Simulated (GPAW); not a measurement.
# Optical spectrum of ZnS, level by level

Settings are changed, step by step, from a base run on ZnS. The cell comes from an older database entry, whose edges can differ from later determinations, mostly by under a per cent.

Main program and level: GPAW 26.7.0; DFT, LDA, plane-wave PAW (GPAW data sets), scalar-relativistic, RPA, optical limit.

The database entry behind the starting cell differs from later determinations by our own check (about 0.1 % short), so it need not match the best structure at ambient conditions.

## Step 1: The starting structure

It takes space group F-43m (No. 216, cubic). The conventional cell has a = 5.404 Å, b = 5.404 Å, c = 5.404 Å, α = 90.00°, β = 90.00°, γ = 90.00°. Nearest to Zn lie 4 S at 2.34 Å. Nearest to S lie 4 Zn at 2.34 Å. Farther neighbours and most contacts between anions are not listed.

## Step 2: Ground state

First the ground state: is it a metal or has it a gap?

This step: DFT, LDA, plane-wave PAW (GPAW data sets), scalar-relativistic, ground state (GPAW 26.7.0).

The input, gs.py:

```python
from ase import Atoms
from ase.dft.bandgap import bandgap
from gpaw import GPAW, PW, FermiDirac

atoms = Atoms(['Zn', 'S'],
              cell=[[0.000000000000, 2.702000000000, 2.702000000000],
                    [2.702000000000, 0.000000000000, 2.702000000000],
                    [2.702000000000, 2.702000000000, 0.000000000000]],
              scaled_positions=[[0.750000000000, 0.750000000000, 0.750000000000],
                                [0.000000000000, 0.000000000000, 0.000000000000]],
              pbc=[True, True, True])
atoms.calc = GPAW(mode=PW(400), xc='LDA', kpts={'size': (7, 7, 7), 'gamma': True},
                  occupations=FermiDirac(0.05), maxiter=150, txt='gs.txt')
print('energy (eV)', atoms.get_potential_energy())
print('Fermi level (eV)', atoms.calc.get_fermi_level())
print('valence electrons', atoms.calc.get_number_of_electrons())
print('gap (eV)', bandgap(atoms.calc, output=None)[0])
print('direct gap (eV)', bandgap(atoms.calc, direct=True, output=None)[0])
atoms.calc.write('gs.gpw')
```

Run with:

```console
$ OMP_NUM_THREADS=1 python gs.py
```

Numbers of over 12 decimals in the logs are rounded to 6 here.

What it wrote:

```text
__  _  _
 | _ |_)|_||  |
 |__||  | ||/\| - 26.7.0

Versions:
  Python: 3.12.14
  ASE:    3.29.0
  Numpy:  2.5.5
  Scipy:  1.18.1
  Libxc:  7.0.0

Input parameters:
  mode=PW(ecut=400.0),
  kpts=MonkhorstPack(size=(7, 7, 7), gamma=True),
  maxiter=150,
  occupations=Occupations(name='fermi-dirac', width=0.05, fixmagmom=False),
  xc=XC(name='LDA')

Diagonalizing LCAO Hamiltonian
Converting LCAO to pw mode

[...]
|          1 |        -2.977 |     2.000 |
|          2 |        -2.977 |     2.000 |
[...]
|         11 |         9.691 |     0.000 |
|         12 |         9.691 |     0.000 |

Gap: 1.859 eV
Transition (v -> c):
  (s=0, k=0, n=8, [0.00, 0.00, 0.00]) -> (s=0, k=0, n=9, [0.00, 0.00, 0.00])
No difference between direct/indirect transitions

--- standard output ---
energy (eV) -8.221644
Fermi level (eV) 4.392142
valence electrons 18.0
gap (eV) 1.859314
direct gap (eV) 1.859314
[key lines of the parts left out:]
Converged in 9 steps
Free energy:      -8.221644
dipole moment: (-14.550702, -14.550702, -14.550702)  # |e|*Ang
```

Run time: 4.2 s. Hardware: 1 thread of Arm Neoverse V2, shared host; peak memory 0.13 GiB.

Read-outs, printed or worked out from the files:

* energy: -8.222 eV
* Fermi energy: 4.392 eV
* gap on the k-mesh: 1.859 eV
* direct gap on the mesh: 1.859 eV
* electrons: 18

There is a gap, 1.86 eV on this mesh (points off the mesh can give less), so no carriers' term is needed.

## Step 3: Bands for the response

At the fixed density, many empty bands are solved on the mesh of the response, since the spectrum sums over them.

This step: DFT, LDA, plane-wave PAW (GPAW data sets), scalar-relativistic, bands at fixed density (GPAW 26.7.0).

The input, nscf.py:

```python
from ase.dft.bandgap import bandgap
from gpaw import GPAW, FermiDirac

calc = GPAW('gs.gpw').fixed_density(kpts={'size': (12, 12, 12), 'gamma': True}, nbands=36, convergence={'bands': 30},
                                    occupations=FermiDirac(0.001), txt='nscf.txt')
print('gap (eV)', bandgap(calc, output=None)[0])
print('direct gap (eV)', bandgap(calc, direct=True, output=None)[0])
print('top band over the Fermi level (eV)', min(calc.get_eigenvalues(kpt=k)[29] for k in range(len(calc.get_ibz_k_points()))) - calc.get_fermi_level())
calc.write('full.gpw', mode='all')
```

Run with:

```console
$ OMP_NUM_THREADS=1 python nscf.py
```

What it wrote:

```text
Diagonalizing LCAO Hamiltonian
Converting LCAO to pw mode
convergence criteria:
- Maximum integral of absolute [eigenst]ate change: 4e-08 eV^2 / valence electron
maximum number of iterations: 150

SCF iterations
|iter     |      energy | eigst |  dens |
|iter:   1||             | +3.07 |       |
|iter:   2||             | +1.83 |       |
|iter:   3||             | +0.41 |       |
[...]
|iter:  10||             | -6.26 |       |
|iter:  11||             | -7.01 |       |
|iter:  12||             | -7.59c|       |
SCF steps: 12
  __  _  _
 | _ |_)|_||  |
 |__||  | ||/\| - 26.7.0

Versions:
  Python: 3.12.14
  ASE:    3.29.0
  Numpy:  2.5.5
  Scipy:  1.18.1
  Libxc:  7.0.0

Input parameters:
  mode=PW(ecut=400.0),
  convergence={'bands': 30},
  gpts=array([18, 18, 18]),
  kpts=MonkhorstPack(size=(12, 12, 12), gamma=True),
  maxiter=150,
  nbands=36,
  occupations=Occupations(name='fermi-dirac', width=0.001, fixmagmom=False),
  parallel={},
  xc=XC(name='LDA')

--- standard output ---
gap (eV) 1.859314
direct gap (eV) 1.859314
top band over the Fermi level (eV) 29.706761
```

The job ended after 39 s (1 thread; peak memory 0.17 GiB).

## Step 4: Dielectric function, RPA

Local fields let the induced charge screen the field inside the cell, which as a rule lowers ε, most along directions where the density is uneven.

This step: DFT, LDA, plane-wave PAW (GPAW data sets), scalar-relativistic, RPA, optical limit (GPAW 26.7.0).

The input, df.py:

```python
from gpaw.response.df import DielectricFunction

df = DielectricFunction('full.gpw', frequencies={'type': 'nonlinear', 'domega0': 0.03, 'omega2': 8},
                        ecut=80,
                        eta=0.1,
                        nbands=30,
                        txt='df.txt')
for direction in ['x']:
    df.get_dielectric_function(xc='RPA', direction=direction, filename=f'df_{direction}.csv')
```

Run with:

```console
$ OMP_NUM_THREADS=1 python df.py
```

What it wrote:

```text
Using integrator: PointIntegrator
NonLinearFrequencyDescriptor(from 0.000 to 47.611 eV, 459 points)
Nonperiodic BCs:  [False False False]
Using integrator: PointIntegrator
NonLinearFrequencyDescriptor(from 0.000 to 47.611 eV, 459 points)
Nonperiodic BCs:  [False False False]

Calculating chi0 body with:
    Ground state adapter containing:
    Number of spins: 1
    Number of kpoints: 1728
    Number of irreducible kpoints: 72
    Number of completely occupied states: 9
    Number of partially occupied states: 9

    Linear response parametrization:
    q_c: [0.0, 0.0, 0.0]
[...]
Calculating chi0 optical extensions with:
    Ground state adapter containing:
    Number of spins: 1
    Number of kpoints: 1728
    Number of irreducible kpoints: 72
    Number of completely occupied states: 9
    Number of partially occupied states: 9

    Linear response parametrization:
    Number of frequency points: 459
    Planewave cutoff: 80.0
    Number of bands: 30
    Number of planewaves: 59
    Broadening (eta): 0.1
Integrating chi0 head and wings.

Symmetries of q_c:
    Direct symmetries (Uq -> q): 24
    Indirect symmetries (TUq -> q): 24
In total 48 allowed symmetries.

72 groups of equivalent kpoints. 95.833333% reduction.

Integral kind: spectral function wings
```

It took 6.5 s on 1 thread; peak memory 0.29 GiB.

This step gave:

* electronic dielectric constant ε∞, mean over x, y and z (by symmetry where fewer were run): 5.958
* main peak of Im epsilon, first axis: 5.782 eV

The Im ε, E ∥ x has structure finer than the step of the table below, so its rows give means over 1 eV, whole bins alone (the curve runs from 0 to 19.9 eV). Peaks (eV: height): 4.5: 6.85, 5.8: 12.9, 7.7: 6.87.

Values under the direct gap are tails of Lorentzian lines. Table of Im ε, E ∥ x by photon energy; means over each step:

```
photon energy (eV)  Im ε, E ∥ x
                 1       0.0577
                 2        0.672
                 3         1.63
                 4         4.64
                 5         5.76
                 6         10.1
                 7         5.25
                 8         5.63
                 9         3.62
                10         2.39
                11         2.05
                12         1.56
                13         1.26
                14        0.968
                15        0.638
                16        0.500
                17        0.464
                18        0.402
                19        0.459
```

## Step 5: ALDA kernel

ALDA on top of RPA lets exchange and correlation respond too.

This step: DFT, LDA, plane-wave PAW (GPAW data sets), scalar-relativistic, linear-response TDDFT with the ALDA kernel, optical limit (GPAW 26.7.0).

df.py, as its differences from that of step 4:

```diff
@@ -8,2 +8,2 @@
 for direction in ['x']:
-    df.get_dielectric_function(xc='RPA', direction=direction, filename=f'df_{direction}.csv')
+    df.get_dielectric_function(xc='ALDA', direction=direction, filename=f'df_{direction}.csv')
```

Run with:

```console
$ OMP_NUM_THREADS=1 python df.py
```

What it wrote:

```text
Using integrator: PointIntegrator
NonLinearFrequencyDescriptor(from 0.000 to 47.611 eV, 459 points)
Nonperiodic BCs:  [False False False]
Using integrator: PointIntegrator
NonLinearFrequencyDescriptor(from 0.000 to 47.611 eV, 459 points)
Nonperiodic BCs:  [False False False]

Calculating chi0 body with:
    Ground state adapter containing:
    Number of spins: 1
    Number of kpoints: 1728
    Number of irreducible kpoints: 72
    Number of completely occupied states: 9
    Number of partially occupied states: 9

    Linear response parametrization:
    q_c: [0.0, 0.0, 0.0]
[...]
Calculating chi0 optical extensions with:
    Ground state adapter containing:
    Number of spins: 1
    Number of kpoints: 1728
    Number of irreducible kpoints: 72
    Number of completely occupied states: 9
    Number of partially occupied states: 9

    Linear response parametrization:
    Number of frequency points: 459
    Planewave cutoff: 80.0
    Number of bands: 30
    Number of planewaves: 59
    Broadening (eta): 0.1
Integrating chi0 head and wings.

Symmetries of q_c:
    Direct symmetries (Uq -> q): 24
    Indirect symmetries (TUq -> q): 24
In total 48 allowed symmetries.

72 groups of equivalent kpoints. 95.833333% reduction.

Integral kind: spectral function wings
```

The job ended after 8 s (1 thread; peak memory 0.65 GiB).

This step gave:

| Item | Value |
| --- | --- |
| electronic dielectric constant ε∞, mean over x, y and z (by symmetry where fewer were run) | 6.237 |
| main peak of Im epsilon, first axis | 5.766 eV |

The Im ε has structure finer than the step of the table below, so its rows give means over 0.5 eV, whole bins alone (the curve runs from 0 to 19.9 eV). Peaks (eV: height): base run 4.47: 6.85, 5.77: 12.9, 7.67: 6.87; ALDA kernel 4.42: 7.52, 5.77: 14.1, 7.67: 7.07.

The runs together. Table of Im ε by photon energy; means over each step:

```csv
photon energy (eV),base run,ALDA kernel
0.5,0.0219,0.0237
1.0,0.0524,0.0566
1.5,0.161,0.171
2.0,0.517,0.550
2.5,1.31,1.41
3.0,1.54,1.70
3.5,2.81,3.14
4.0,4.44,5.02
4.5,6.05,6.66
5.0,5.32,5.85
5.5,7.99,9.05
6.0,11.2,11.6
6.5,7.30,7.11
7.0,4.70,4.87
7.5,6.29,6.59
8.0,5.53,5.62
8.5,4.54,4.58
9.0,3.50,3.48
9.5,2.83,2.82
10.0,2.34,2.39
10.5,2.40,2.47
11.0,1.98,1.96
11.5,1.75,1.73
12.0,1.56,1.56
12.5,1.48,1.45
13.0,1.18,1.15
13.5,1.19,1.16
14.0,0.948,0.896
14.5,0.737,0.692
15.0,0.632,0.610
15.5,0.590,0.566
16.0,0.502,0.479
16.5,0.428,0.423
17.0,0.471,0.472
17.5,0.449,0.437
18.0,0.376,0.378
18.5,0.438,0.438
19.0,0.462,0.454
19.5,0.469,0.455
```

ε∞ goes from 5.96 to 6.24 and the main peak goes from 5.78 to 5.77 eV, at about the same cost with the bands' step included (this step alone took 8 s, against 6.5 s).

## Step 6: Fewer bands

Against step 4, at the same geometry, the band count changes.

How many empty bands does the window need?

This step: DFT, LDA, plane-wave PAW (GPAW data sets), scalar-relativistic, RPA, optical limit (GPAW 26.7.0).

The input, df.py:

```python
from gpaw.response.df import DielectricFunction

df = DielectricFunction('full.gpw', frequencies={'type': 'nonlinear', 'domega0': 0.03, 'omega2': 8},
                        ecut=80,
                        eta=0.1,
                        nbands=16,
                        txt='df.txt')
for direction in ['x']:
    df.get_dielectric_function(xc='RPA', direction=direction, filename=f'df_{direction}.csv')
```

Run with:

```console
$ OMP_NUM_THREADS=1 python df.py
```

What it wrote:

```text
Using integrator: PointIntegrator
NonLinearFrequencyDescriptor(from 0.000 to 30.069 eV, 393 points)
Nonperiodic BCs:  [False False False]
Using integrator: PointIntegrator
NonLinearFrequencyDescriptor(from 0.000 to 30.069 eV, 393 points)
Nonperiodic BCs:  [False False False]

Calculating chi0 body with:
    Ground state adapter containing:
    Number of spins: 1
    Number of kpoints: 1728
    Number of irreducible kpoints: 72
    Number of completely occupied states: 9
    Number of partially occupied states: 9

    Linear response parametrization:
    q_c: [0.0, 0.0, 0.0]
[...]
Calculating chi0 optical extensions with:
    Ground state adapter containing:
    Number of spins: 1
    Number of kpoints: 1728
    Number of irreducible kpoints: 72
    Number of completely occupied states: 9
    Number of partially occupied states: 9

    Linear response parametrization:
    Number of frequency points: 393
    Planewave cutoff: 80.0
    Number of bands: 16
    Number of planewaves: 59
    Broadening (eta): 0.1
Integrating chi0 head and wings.

Symmetries of q_c:
    Direct symmetries (Uq -> q): 24
    Indirect symmetries (TUq -> q): 24
In total 48 allowed symmetries.

72 groups of equivalent kpoints. 95.833333% reduction.

Integral kind: spectral function wings
```

The job ended after 4.4 s (1 thread; peak memory 0.27 GiB).

Numbers from this step:

* electronic dielectric constant ε∞, mean over x, y and z (by symmetry where fewer were run): 5.898
* main peak of Im epsilon, first axis: 5.783 eV

The runs together. Table of Im ε by photon energy; read off at these points:

```csv
photon energy (eV),base run,fewer bands
0.00,0,0
0.50,0.0216,0.0215
1.00,0.0511,0.0510
1.50,0.129,0.129
2.00,0.428,0.430
2.50,1.54,1.55
3.00,1.69,1.70
3.50,2.72,2.72
4.00,4.30,4.29
4.50,6.54,6.56
5.00,5.53,5.53
5.50,7.26,7.17
5.77,12.9,12.6
6.00,10.7,10.5
6.50,6.62,6.46
7.00,4.48,4.25
7.50,6.45,6.05
7.67,6.87,6.54
8.00,5.56,5.38
8.50,4.73,4.69
9.00,3.37,3.38
9.50,2.77,2.89
10.00,2.39,2.42
10.50,2.62,2.66
11.00,1.90,1.96
11.50,1.76,1.84
12.00,1.61,1.71
12.50,1.54,-
13.00,1.20,-
13.50,1.24,-
14.00,0.952,-
14.50,0.705,-
15.00,0.634,-
15.50,0.577,-
16.00,0.508,-
16.50,0.412,-
17.00,0.473,-
17.50,0.455,-
18.00,0.366,-
18.50,0.463,-
19.00,0.476,-
19.50,0.479,-
```

ε∞ goes from 5.96 to 5.90 and the main peak stays at 5.78 eV, at about the same cost with the bands' step included (this step alone took 4.4 s, against 6.5 s).

## Step 7: Local-field cutoff, 100 eV

Local fields come from the short-wavelength part of the response; the cutoff sets how many plane waves describe it.

The input, df.py:

```python
from gpaw.response.df import DielectricFunction

df = DielectricFunction('full.gpw', frequencies={'type': 'nonlinear', 'domega0': 0.03, 'omega2': 8},
                        ecut=100,
                        eta=0.1,
                        nbands=30,
                        txt='df.txt')
for direction in ['x']:
    df.get_dielectric_function(xc='RPA', direction=direction, filename=f'df_{direction}.csv')
```

Run with:

```console
$ OMP_NUM_THREADS=1 python df.py
```

What it wrote:

```text
Using integrator: PointIntegrator
NonLinearFrequencyDescriptor(from 0.000 to 47.611 eV, 459 points)
Nonperiodic BCs:  [False False False]
Using integrator: PointIntegrator
NonLinearFrequencyDescriptor(from 0.000 to 47.611 eV, 459 points)
Nonperiodic BCs:  [False False False]

Calculating chi0 body with:
    Ground state adapter containing:
    Number of spins: 1
    Number of kpoints: 1728
    Number of irreducible kpoints: 72
    Number of completely occupied states: 9
    Number of partially occupied states: 9

    Linear response parametrization:
    q_c: [0.0, 0.0, 0.0]
[...]
Calculating chi0 optical extensions with:
    Ground state adapter containing:
    Number of spins: 1
    Number of kpoints: 1728
    Number of irreducible kpoints: 72
    Number of completely occupied states: 9
    Number of partially occupied states: 9

    Linear response parametrization:
    Number of frequency points: 459
    Planewave cutoff: 100.0
    Number of bands: 30
    Number of planewaves: 89
    Broadening (eta): 0.1
Integrating chi0 head and wings.

Symmetries of q_c:
    Direct symmetries (Uq -> q): 24
    Indirect symmetries (TUq -> q): 24
In total 48 allowed symmetries.

72 groups of equivalent kpoints. 95.833333% reduction.

Integral kind: spectral function wings
```

Wall time 7.8 s (1 thread); peak memory 0.38 GiB.

This step gave:

* electronic dielectric constant ε∞, mean over x, y and z (by symmetry where fewer were run): 5.946

[end of part 1 of 2]

[Machine, clock and banner lines and Python warnings are left out of the logs.]

[Logs are printed without paths, hosts, clocks, repeated set-up lines and the standing remarks that a program may print on its own settings, such as how far it seeks lower states.]

[Hosts, paths, dates, database ids (printed as entryN), source tags and the programs' standing remarks are cut or masked in the printed files.]
